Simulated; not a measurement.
## LuP (Fm-3m): phonons and vibrational spectra

It takes space group Fm-3m (No. 225, cubic). Conventional cell: a = 5.447 Å, b = 5.447 Å, c = 5.447 Å, α = 90.00°, β = 90.00°, γ = 90.00°. Lu has 6 P at 2.72 Å nearest. Nearest to P lie 6 Lu at 2.72 Å. Farther neighbours are not listed.

```
method                                                  : DFT PBEsol, scalar-relativistic, plane waves, PAW; PAW set soft_1
program                                                 : unnamed code
settings of one run                                     : cutoff 420 eV, 16×16×16 k-mesh, 4×4×4 q-mesh, Methfessel-Paxton occupations, smearing width 0.2 eV, PAW set soft 1
cost                                                    : 4 runs, 16 min in all on 4 threads of Arm Neoverse V1, shared host (the runs of this entry)
notes                                                   : With no gap, or one that is small against the smearing, the frequencies hang on the k mesh and the smearing, most of all near Kohn anomalies. Spin-orbit coupling is left out, which can matter for the heavy elements here. The PAW files were made for PBE and serve the other functionals too. These are harmonic frequencies at zero temperature: anharmonic shifts, linewidths and thermal expansion are left out.
space group after relaxation (within 0.01 Å)            : Fm-3m
volume per atom                                         : 20.2 Å³
electronic character                                    : no gap on this mesh
highest optical mode at the zone centre (no LO-TO term) : 260 cm⁻¹
lowest optical zone-centre mode                         : 260 cm⁻¹
lowest mode on the q mesh (acoustic modes at Γ apart)   : 62.5 cm⁻¹
highest frequency on the path or at a solved wavevector : 326 cm⁻¹
zero-point energy per atom                              : 36.5 meV
heat capacity at 300 K                                  : 22.8 J/(mol atoms K)
vibrational entropy at 300 K                            : 31.1 J/(mol atoms K)
Debye temperature (second moment)                       : 406 K
imaginary modes on the 4×4×4 q mesh                     : none
```

The structure is a minimum as far as tested: no mode is imaginary at the 8 irreducible wavevectors of the 4×4×4 mesh, and the softest away from the acoustic zeros lies at 62 cm⁻¹. The optical modes at Γ form one degenerate level at 260 cm⁻¹.

[Logs are printed without paths, hosts, clocks, repeated set-up lines and the standing remarks that a program may print on its own settings, such as how far it seeks lower states.]

[Hosts, paths, dates, database ids (printed as entryN), source tags and the programs' standing remarks are cut or masked in the printed files.]
